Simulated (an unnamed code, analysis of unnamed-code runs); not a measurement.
# monolayer CdBr2 with V_Cd, part 2 of 2

We look for the structure, spin, formation energy and gap states of neutral V_Cd in monolayer CdBr2. Model: a cell of 27 host atoms with 1 Cd taken out.

unnamed code; plane-wave PAW DFT, PBEsol; supercells relaxed in a periodic cell with vacuum, the primitive cell and the final single points with the Coulomb interaction cut along the normal.

So far, gap on the k-mesh (eV): step 4 (band edges against the vacuum level) 3.33.

## 5. Relaxing the neutral defect

Level of this step: plane-wave PAW DFT, PBEsol, fully periodic cell with vacuum; relaxation of a defect in a monolayer at fixed charge, a uniform background where charged (unnamed code).

Atoms start from random displacements, so no symmetry is imposed. The relaxation runs in a plain periodic cell, 17 Å high against 33 Å with the cut-off, with 14 Å between the perfect sheet and its image; that is cheaper, but a defect with a dipole feels the field of its images there. Several total moments are run in turn (0 without spin polarisation, the others held), because an open shell can settle in more than one spin state.

File q0_M2.relax_smeared/input.yaml:

```yaml
crystal:
  lattice:
    - [11.89425879, 0.0, 0.0]
    - [-5.9471294, 10.30073027, 0.0]
    - [0.0, 0.0, 17.0]
  atoms:
    - { symbol: Cd, position: [0.22222222, 0.11111111, 0.5] }
    - { symbol: Br, position: [0.0, 0.0, 0.40849068] }
    - { symbol: Br, position: [0.11111111, 0.22222222, 0.59150932] }
    - { symbol: Cd, position: [0.22222222, 0.44444444, 0.5] }
    - { symbol: Br, position: [0.0, 0.33333333, 0.40849068] }
    - { symbol: Br, position: [0.11111111, 0.55555556, 0.59150932] }
    - { symbol: Cd, position: [0.22222222, 0.77777778, 0.5] }
    - { symbol: Br, position: [0.0, 0.66666667, 0.40849068] }
    - { symbol: Br, position: [0.11111111, 0.88888889, 0.59150932] }
    - { symbol: Cd, position: [0.55555556, 0.11111111, 0.5] }
    - { symbol: Br, position: [0.33333333, 0.0, 0.40849068] }
    - { symbol: Br, position: [0.44444444, 0.22222222, 0.59150932] }
    - { symbol: Br, position: [0.33333333, 0.33333333, 0.40849068] }
    - { symbol: Br, position: [0.44444444, 0.55555556, 0.59150932] }
    - { symbol: Cd, position: [0.55555556, 0.77777778, 0.5] }
    - { symbol: Br, position: [0.33333333, 0.66666667, 0.40849068] }
    - { symbol: Br, position: [0.44444444, 0.88888889, 0.59150932] }
    - { symbol: Cd, position: [0.88888889, 0.11111111, 0.5] }
    - { symbol: Br, position: [0.66666667, 0.0, 0.40849068] }
    - { symbol: Br, position: [0.77777778, 0.22222222, 0.59150932] }
    - { symbol: Cd, position: [0.88888889, 0.44444444, 0.5] }
    - { symbol: Br, position: [0.66666667, 0.33333333, 0.40849068] }
    - { symbol: Br, position: [0.77777778, 0.55555556, 0.59150932] }
    - { symbol: Cd, position: [0.88888889, 0.77777778, 0.5] }
    - { symbol: Br, position: [0.66666667, 0.66666667, 0.40849068] }
    - { symbol: Br, position: [0.77777778, 0.88888889, 0.59150932] }
basis:
  ecutwfc: 420
  xc_grid: 2
hamiltonian:
  xc: pbesol
kpoints:
  mp_grid: { grid: [2, 2, 1] }
magnetization:
  spin_polarized: true
  initial_magnetization: 2
  spin_locking: { lock_magnetization: hard }
scf:
  occupations: { method: fermi_dirac, width: 0.01 }
  max_iter: 80
output:
  forces: true
relax:
  f_tol: 0.03
  max_steps: 80
  random_displacement: { amplitude: 0.03, seed: 7088 }
```

On the command line:

```console
$ dft run input.yaml --threads 4 --pin off --max-ram 9420MiB --backend cpu --events-out ev --progress --plain --runs-dir out
```

Numbers of over 12 decimals in the logs are rounded to 6 here.

Output:

```text
[...]
Crystal: 26 atoms, lattice volume = 2082.832 Å³
Basis set: ecut = 420 eV, 40749 PW (Γ), exchange–correlation on 160×160×240 points (8 copies of the dense FFT grid, shifted against one another)
Bands: 173, of which v1, the nominal top of the filled ones, is band 143 counted from 1 (142 counted from 0)
Symmetry: 1 space group operations
k-points: 4
[...]
Starting moments: Σ|m| = 2 μB on 26 of 26 sites
[...]
SCF iter   1: F=—  HF=-114751.011034 eV  |F-HF|=—  |Δ(HF+E_count)|=         —  Δρ=8.35e-3 (↑8.35e-3 ↓7.08e-3)  dr2=1.39e1  dr2_m=3.04e-2  M=2.000 μB ∫|m|=2.044 μB  β_m=0.30  ethr=3.10e-3  ⟨swp⟩=7.9  Hψ=6129  notcnv=0  defer=74
[...]
spin=Collinear: Resta preconditioning applied to the charge; magnetization (m = ρ↑ − ρ↓) channel mixes plain (no charge-response kernel on spin).
SCF iter   2: F=—  HF=-114747.896368 eV  |F-HF|=—  |Δ(HF+E_count)|=    3.11e0  Δρ=4.78e-3 (↑4.78e-3 ↓4.77e-3)  dr2=2.93e0  dr2_m=6.46e-2  M=2.000 μB ∫|m|=2.075 μB  β_m=0.40  ethr=3.10e-3  ⟨swp⟩=3.0  Hψ=2073  notcnv=0  defer=160
[...]
SCF iter  28: F=-114747.134752 eV  HF=-114747.134753 eV  |F-HF|=1.24e-6  |Δ(HF+E_count)|=   1.53e-7  Δρ=3.30e-6 (↑2.27e-6 ↓3.30e-6)  dr2=1.56e-6  dr2_m=3.77e-8  M=2.000 μB ∫|m|=2.104 μB  ethr=1.69e-9  ⟨swp⟩=3.0  Hψ=2565  notcnv=0
SCF 1 converged in 28 iterations: F = -114747.134752 eV  dr2 = 1.56e-6
[...]
relax step   1: F+E_penalty+E_count = -114747.13475159 eV  Δ(F+E_penalty+E_count) = +0.000e0 eV  max|allowed force component| = 5.141e-1 eV/Å  Δτ_max = 0.0000 Å  (28 SCF iters, dr2 threshold 2.25e-5 eV, accepted)
[...]
relax step   2: F+E_penalty+E_count = -114747.26426458 eV  Δ(F+E_penalty+E_count) = -1.295e-1 eV  max|allowed force component| = 1.544e-1 eV/Å  Δτ_max = 0.1048 Å  (12 SCF iters, dr2 threshold 1.65e-5 eV, accepted)
relax step   3: F+E_penalty+E_count = -114747.31678334 eV  Δ(F+E_penalty+E_count) = -5.252e-2 eV  max|allowed force component| = 3.767e-2 eV/Å  Δτ_max = 0.1221 Å  (14 SCF iters, dr2 threshold 1.49e-6 eV, accepted)
[...]
relax step   4: F+E_penalty+E_count = -114747.31883904 eV  Δ(F+E_penalty+E_count) = -2.056e-3 eV  max|allowed force component| = 8.051e-3 eV/Å  Δτ_max = 0.0341 Å  (12 SCF iters, accepted)
SCF converged after 12 iterations
Stability checked in part: among states of this total moment the steps that led to this state did not find it unstable. No probe was made; neither looks for a lower state of another moment (fixed_total_moment; see scf.lower_state_search)
Magnetization: 2.0000 μB (144.0000 up, 142.0000 down)
Absolute magnetization: 2.1105 μB (∫|ρ↑−ρ↓|, with the PAW one-centre terms)
[...]
Per-site moments (μB) at R_I (Å): [(0.010264, 1.110644), (0.077630, 1.148271), (0.028621, 1.134249), [... 23 left out ...]
Free energy (F): -114747.318839 eV
[...]
Internal energy: -114747.312762 eV  (E = F + TS)
E sigma→0 (E₀):  -114747.315801 eV
Entropy (-TS):   -0.006077 eV (-0.234 meV/atom)
Fermi energy:    -3.202721 (↑ -1.517763, ↓ -3.202812) eV
[...]
--- Forces (eV/Å), atoms counted from 1 ---
  atom   1  Cd    -0.00207257    -0.00646511     0.00034331
  atom   2  Br     0.00021974    -0.00234851     0.00283906
  atom   3  Br     0.00154857     0.00114904     0.00186683
  atom   4  Cd    -0.00580310     0.00048719    -0.00044468
  atom   5  Br     0.00078964     0.00031166     0.00127715
  atom   6  Br     0.00122773     0.00095483    -0.00081120
  atom   7  Cd    -0.00095594    -0.00180929     0.00116610
  atom   8  Br    -0.00191328    -0.00104910    -0.00281840
  atom   9  Br    -0.00084497     0.00133790    -0.00275909
  atom  10  Cd     0.00416998    -0.00699577     0.00016150
  atom  11  Br    -0.00046514     0.00076989    -0.00280458
  atom  12  Br    -0.00085510     0.00008913    -0.00226308
  atom  13  Br    -0.00141872    -0.00111855     0.00114560
  atom  14  Br    -0.00244641     0.00024070    -0.00196250
  atom  15  Cd    -0.00294846     0.00757962     0.00023360
  atom  16  Br     0.00108330    -0.00042884    -0.00303252
  atom  17  Br     0.00206419     0.00149543    -0.00358759
  atom  18  Cd     0.00075948    -0.00069251    -0.00093817
  atom  19  Br    -0.00218521    -0.00112440     0.00304531
  atom  20  Br    -0.00080475     0.00084132     0.00262823
  atom  21  Cd     0.00576257     0.00052392    -0.00033926
  atom  22  Br     0.00109266    -0.00076439     0.00050509
  atom  23  Br     0.00071531     0.00007281     0.00020611
  atom  24  Cd     0.00366043     0.00805112    -0.00006783
  atom  25  Br    -0.00014370    -0.00016171     0.00221726
  atom  26  Br    -0.00023498    -0.00094543     0.00419334
  max |Σ_I F_I| component: 1.27e-6 eV/Å
--- Relaxed structure (4 steps of the walk, 4 accepted, 0 SCFs on fresh bases) ---
  F+E_penalty+E_count = -114747.31883904 eV   max|allowed force component| = 8.051e-3 eV/Å
  atoms:
    - { symbol: Cd, position: [0.227685, 0.116561, 0.500293] }
    - { symbol: Br, position: [9.163069630314995e-5, 0.000766, 0.411292] }
    - { symbol: Br, position: [0.111006, 0.222160, 0.594773] }
    - { symbol: Cd, position: [0.227680, 0.444417, 0.500252] }
    - { symbol: Br, position: [-0.000204, 0.332721, 0.411409] }
    - { symbol: Br, position: [0.111295, 0.556134, 0.588683] }
    - { symbol: Cd, position: [0.222289, 0.777791, 0.494988] }
    - { symbol: Br, position: [0.000187, 0.666641, 0.405285] }
    - { symbol: Br, position: [0.111117, 0.888208, 0.588641] }
    - { symbol: Cd, position: [0.555537, 0.116537, 0.500208] }
    - { symbol: Br, position: [0.333427, 0.000121, 0.405568] }
    - { symbol: Br, position: [0.437249, 0.207703, 0.594470] }
    - { symbol: Br, position: [0.320057, 0.326635, 0.406439] }
    - { symbol: Br, position: [0.437987, 0.562518, 0.593925] }
    - { symbol: Cd, position: [0.555568, 0.772218, 0.499781] }
    - { symbol: Br, position: [0.333243, 0.666495, 0.405443] }
    - { symbol: Br, position: [0.443746, 0.888249, 0.588707] }
    - { symbol: Cd, position: [0.888919, 0.111171, 0.505032] }
    - { symbol: Br, position: [0.667381, 0.000547, 0.411325] }
    - { symbol: Br, position: [0.777800, 0.222232, 0.594654] }
    - { symbol: Cd, position: [0.883477, 0.444405, 0.499948] }
    - { symbol: Br, position: [0.673286, 0.326429, 0.406218] }
    - { symbol: Br, position: [0.791227, 0.562451, 0.593609] }
    - { symbol: Cd, position: [0.883442, 0.772299, 0.499571] }
    - { symbol: Br, position: [0.673836, 0.681065, 0.405474] }
    - { symbol: Br, position: [0.777809, 0.888751, 0.594341] }
```

Elapsed: 6.3 min, on 4 threads of Arm Neoverse V1, shared host; peak memory 6.5 GiB; 24 min of CPU time.

In the next tables energies count from the displaced start, and moves from the positions in the input.

Relaxation path:

```tsv
step	energy less that of the first step (eV)	largest force component (eV/Å)
1	0.0000	0.5141
2	-0.1295	0.1544
3	-0.1820	0.0377
4	-0.1841	0.0081
```

The atoms that moved most (Å, from the sites as typed, ahead of the random displacement):

```tsv
atom	dx	dy	dz	length
Br12	0.000	-0.149	0.050	0.158
Br25	-0.001	0.148	-0.052	0.157
Br14	-0.119	0.072	0.041	0.145
Br22	0.119	-0.071	-0.039	0.144
Br23	0.119	0.071	0.035	0.143
Br13	-0.118	-0.069	-0.035	0.141
Cd7	0.000	0.000	-0.085	0.085
Cd18	0.000	0.001	0.085	0.085
```

The relaxed structure:

```xyz
26
Lattice="11.8943 0.0000 0.0000 -5.9471 10.3007 0.0000 0.0000 0.0000 17.0000" Properties=species:S:1:pos:R:3
Cd    2.0149    1.2007    8.5050
Br   -0.0035    0.0079    6.9920
Br   -0.0009    2.2884   10.1111
Cd    0.0651    4.5778    8.5043
Br   -1.9812    3.4273    6.9940
Br   -1.9836    5.7286   10.0076
Cd   -1.9817    8.0118    8.4148
Br   -3.9624    6.8669    6.8898
Br   -3.9606    9.1492   10.0069
Cd    5.9146    1.2004    8.5035
Br    3.9651    0.0012    6.8947
Br    3.9655    2.1395   10.1060
Br    1.8643    3.3646    6.9095
Br    1.8642    5.7943   10.0967
Cd    2.0156    7.9544    8.4963
Br   -0.0001    6.8654    6.8925
Br   -0.0045    9.1496   10.0080
Cd    9.9119    1.1451    8.5855
Br    7.9347    0.0056    6.9925
Br    7.9297    2.2892   10.1091
Cd    7.8654    4.5777    8.4991
Br    6.0669    3.3625    6.9057
Br    6.0661    5.7937   10.0914
Cd    5.9149    7.9552    8.4927
Br    3.9644    7.0155    6.8931
Br    3.9659    9.1548   10.1038
```

Neighbours of the ideal centre at the end:

```tsv
atom	distance (Å)
Br13	2.901
Br23	2.903
Br22	2.905
Br14	2.905
Br25	2.919
Br12	2.920
Cd15	3.899
Cd4	3.900
Cd24	3.900
Cd1	3.900
Cd10	3.900
Cd21	3.901
```

All neutral relaxations:

```tsv
moment (μB)	filling	outcome	structures computed	largest displacement from the input (Å)	added thickness (Å)	time
0	fixed	not converged	-	-	-	1.9 min
0	smeared	converged	4	0.16	0.12	1.9 min
2	smeared	converged	4	0.16	0.11	6.3 min
```

With the common shift of the atoms taken out, the largest displacement is 0.16 Å, and the sheet with its defect is 0.11 Å thicker than the perfect one.

## 6. Energies and states on the vacuum scale

Single points with the cut-off give energies without the images along the normal, and levels against the vacuum; the images in the plane remain.

The cell differs from the one that the last finished run ended in (c 17.000 → 33.000 Å).

File q0_M2.point.pbesol/input.yaml:

```yaml
crystal:
  lattice:
    - [11.89425879, 0.0, 0.0]
    - [-5.9471294, 10.30073027, 0.0]
    - [0.0, 0.0, 33.0]
  atoms:
    - { symbol: Cd, position: [0.22768529, 0.11656145, 0.50015069] }
    - { symbol: Br, position: [9.163e-05, 0.00076635, 0.45430182] }
[... 9 atom lines left out ...]
    - { symbol: Br, position: [0.43724889, 0.20770273, 0.54866645] }
    - { symbol: Br, position: [0.32005677, 0.32663544, 0.45180182] }
    - { symbol: Br, position: [0.43798654, 0.56251752, 0.54838544] }
[... 7 atom lines left out ...]
    - { symbol: Br, position: [0.67328579, 0.32642893, 0.45168804] }
    - { symbol: Br, position: [0.79122719, 0.56245089, 0.5482228] }
[... 1 atom line left out ...]
    - { symbol: Br, position: [0.6738364, 0.68106471, 0.45130469] }
    - { symbol: Br, position: [0.77780948, 0.88875147, 0.54860001] }
  periodic: [true, true, false]
basis:
  ecutwfc: 420
  xc_grid: 2
hamiltonian:
  xc: pbesol
kpoints:
  mp_grid: { grid: [2, 2, 1] }
magnetization:
  spin_polarized: true
  initial_magnetization: 2
  spin_locking: { lock_magnetization: hard }
scf:
  occupations: { method: fermi_dirac, width: 0.01 }
  max_iter: 80
output:
  forces: true
  eigenvalues: true
  eigenstates: { localisation: true }
  populations: true
checkpoint:
  write: "../q0_M2.point.pbesol.run"
  compress: false
  write_wavefunctions: false
  write_every: 100000
```

Output:

```text
[...]
Crystal: 26 atoms, lattice volume = 4043.145 Å³
Basis set: ecut = 420 eV, 79059 PW (Γ), exchange–correlation on 160×160×450 points (8 copies of the dense FFT grid, shifted against one another)
Bands: 173, of which v1, the nominal top of the filled ones, is band 143 counted from 1 (142 counted from 0)
Symmetry: 1 space group operations
[...]
k-points: 4
[...]
Starting moments: Σ|m| = 2 μB on 26 of 26 sites
[...]
SCF iter   1: F=—  HF=-114751.105889 eV  |F-HF|=—  |Δ(HF+E_count)|=         —  Δρ=5.91e-3 (↑5.91e-3 ↓5.07e-3)  dr2=1.25e1  dr2_m=3.20e-2  M=2.000 μB ∫|m|=2.046 μB  β_m=0.30  ethr=3.10e-3  ⟨swp⟩=12.4  Hψ=7529  notcnv=0  defer=39
[...]
SCF iter  20: F=-114747.318793 eV  HF=-114747.318793 eV  |F-HF|=4.95e-10  |Δ(HF+E_count)|=  4.51e-10  Δρ=8.61e-8 (↑6.05e-8 ↓8.61e-8)  dr2=1.11e-9  dr2_m=9.17e-11  M=2.000 μB ∫|m|=2.126 μB  ethr=1.56e-12  ⟨swp⟩=2.2  Hψ=2383  notcnv=0
SCF 1 converged in 20 iterations: F = -114747.318793 eV  dr2 = 1.11e-9
[...]
SCF converged after 20 iterations
[...]
the last check of whether an eigenvalue changes by more than its tolerance under the output density was not made (no_room)
Magnetization: 2.0000 μB (144.0000 up, 142.0000 down)
Absolute magnetization: 2.1106 μB (∫|ρ↑−ρ↓|, with the PAW one-centre terms)
[...]
Per-site moments (μB) at R_I (Å): [(0.010264, 1.110644), (0.077631, 1.148271), (0.028622, 1.134249), [... 23 left out ...]
Free energy (F): -114747.318793 eV
[...]
Internal energy: -114747.312716 eV  (E = F + TS)
E sigma→0 (E₀):  -114747.315755 eV
Entropy (-TS):   -0.006077 eV (-0.234 meV/atom)
Fermi energy:    -7.219117 (↑ -5.534134, ↓ -7.219207) eV
[...]
--- Forces (eV/Å), atoms counted from 1 ---
  atom   1  Cd    -0.00209206    -0.00647298     0.00034273
  atom   2  Br     0.00022038    -0.00234179     0.00284599
  [... 1 atom left out ...]
  atom   4  Cd    -0.00580610     0.00049993    -0.00042387
  [... 7 atoms left out ...]
  atom  12  Br    -0.00085459     0.00009344    -0.00225977
  atom  13  Br    -0.00141890    -0.00112040     0.00115142
  atom  14  Br    -0.00244671     0.00023789    -0.00195974
  atom  15  Cd    -0.00295890     0.00758281     0.00024683
  [... 6 atoms left out ...]
  atom  22  Br     0.00108730    -0.00076461     0.00050515
  atom  23  Br     0.00071654     0.00007006     0.00021186
  atom  24  Cd     0.00365619     0.00807089    -0.00006348
  atom  25  Br    -0.00014555    -0.00016757     0.00222265
  [... 1 atom left out ...]
  max |Σ_I F_I| component: 1.54e-4 eV/Å
--- Band table (eV; the first three rows and the last of 8) ---
[...]
[... further k-points left out ...]
  ° read free of the cell's end (the report's vacuum.weakly_bound_levels)
--- Löwdin populations: 26 sites ---
  site symbol       q [e]    m [muB]
     0     Cd     18.7427     0.0044
     1     Br      7.4622     0.0954
  [... 1 atom left out ...]
     3     Cd     18.7428     0.0044
  [... 7 atoms left out ...]
    11     Br      7.4203     0.1994
    12     Br      7.4194     0.2010
    13     Br      7.4200     0.2001
    14     Cd     18.7427     0.0044
  [... 6 atoms left out ...]
    21     Br      7.4198     0.2004
    22     Br      7.4194     0.2011
    23     Cd     18.7427     0.0044
    24     Br      7.4206     0.1988
  [... 1 atom left out ...]
  spilling = 0.006068 (of n_electrons = 286.000000)
```

Wall time 5.3 min (4 threads); peak memory 8.1 GiB.

With the cut-off the largest force on the relaxed structure is 0.009 eV/Å, so the structure stays at rest.

States next to the filling edge at the first k-point, on the run's own zero (eigenstates.tsv). The participation number counts the atoms that a state is spread over, of 26; bands count from 0.

```tsv
spin	band	energy (eV)	occupation	participation	largest share on	share
down	135	-7.391	1.00	13.4	Br11	0.11
down	136	-7.340	1.00	9.1	Br12	0.13
down	137	-7.282	1.00	14.9	Br11	0.11
down	138	-7.281	1.00	14.9	Br3	0.11
down	139	-7.262	0.99	12.1	Br23	0.13
down	140	-7.258	0.98	12.0	Br25	0.14
down	141	-7.200	0.13	14.7	Br13	0.09
down	142	-7.110	0.00	9.1	Br12	0.19
down	143	-7.109	0.00	9.1	Br23	0.17
down	144	-3.780	0.00	24.4	Cd7	0.07
down	145	-3.156	0.00	8.1	Cd7	0.23
up	138	-7.386	1.00	16.4	Br6	0.09
up	139	-7.365	1.00	15.4	Br26	0.10
up	140	-7.364	1.00	15.4	Br8	0.10
up	141	-7.344	1.00	14.9	Br13	0.09
up	142	-7.279	1.00	16.1	Br25	0.11
up	143	-7.277	1.00	16.3	Br13	0.10
up	144	-3.800	0.00	24.4	Cd7	0.07
up	145	-3.173	0.00	8.1	Cd7	0.23
up	146	-3.086	0.00	14.0	Cd15	0.12
up	147	-3.085	0.00	14.1	Cd4	0.15
up	148	-3.005	0.00	13.9	Cd21	0.15
```

Löwdin populations of the atoms near the centre, and their excess over far atoms of the same element, which can also hold differences between inequivalent host sites (the log counts sites from 0):

```tsv
atom	distance from the centre (Å)	electrons	excess
Br13	2.90	7.419	-0.061
Br23	2.90	7.419	-0.061
Br22	2.90	7.420	-0.061
Br14	2.91	7.420	-0.061
Br25	2.92	7.421	-0.060
Br12	2.92	7.420	-0.060
Cd15	3.90	18.743	-0.006
Cd4	3.90	18.743	-0.006
```

The largest moments in the atoms' spheres: Br23 0.15, Br13 0.15, Br22 0.15, Br14 0.15, Br12 0.15, Br25 0.15 μB.

Formation energy from total energies, with Cd (hcp) as references:

```tsv
total moment (μB)	formation energy (eV)
0	4.75
2	4.71
```

At the limits that the elements set: 2.15 eV (Br-rich) and 4.71 eV (Cd-rich); other compounds of these elements are not counted.

## 7. Outcome

| Quantity | Value |
| --- | --- |
| valence top of the perfect sheet below vacuum | 7.18 eV |
| gap of the perfect sheet (PBEsol) | 3.33 eV |
| largest displacement, common shift taken out | 0.16 Å |
| atoms nearest to the centre | Br 2.90, Br 2.90, Br 2.90, Br 2.91, Br 2.92, Br 2.92 Å |
| formation energy, elements as references (PBEsol) | 4.71 eV |
| moment of the lowest state among those obtained | 2 μB |
| levels over 0.1 eV inside the gap, on about a quarter of the atoms or fewer | 0 |

Under PBEsol the neutral defect costs 4.71 eV against the perfect sheet and the elements' reference phases, lowest with the moment held at 2 μB; the state with 0 μB lies 0.04 eV higher. At the first k-point no level inside the gap and clear of its edges is confined to about a quarter of the atoms or fewer. At the first k-point spread-out states at the valence top lack 0.9 electrons: the defect takes electrons from the sheet's band, as a shallow acceptor does. The held moment may then belong to band states. The energy depends on the cell's size and k-points through band filling. Not obtained: single point, charge 0, PBE0 at 0 μB (time limit) and single point, charge 0, PBE0 at 2 μB (time limit). What this leaves open: the images lie 11.9 Å apart in the plane; semilocal functionals make the gap too small and spread bound carriers; Kohn–Sham levels are not transition levels, and excitons, strong in sheets, are left out; a free-standing sheet, no substrate.

[Logs are printed without paths, hosts, clocks, repeated set-up lines and the standing remarks that a program may print on its own settings, such as how far it seeks lower states.]

[Hosts, paths, dates, database ids (printed as entryN), source tags and the programs' standing remarks are cut or masked in the printed files.]

[Maps of the electrostatic potential energy from the unnamed code leave out the sawtooth potential of an applied field or a dipole correction, so their vacuum need not be flat.]
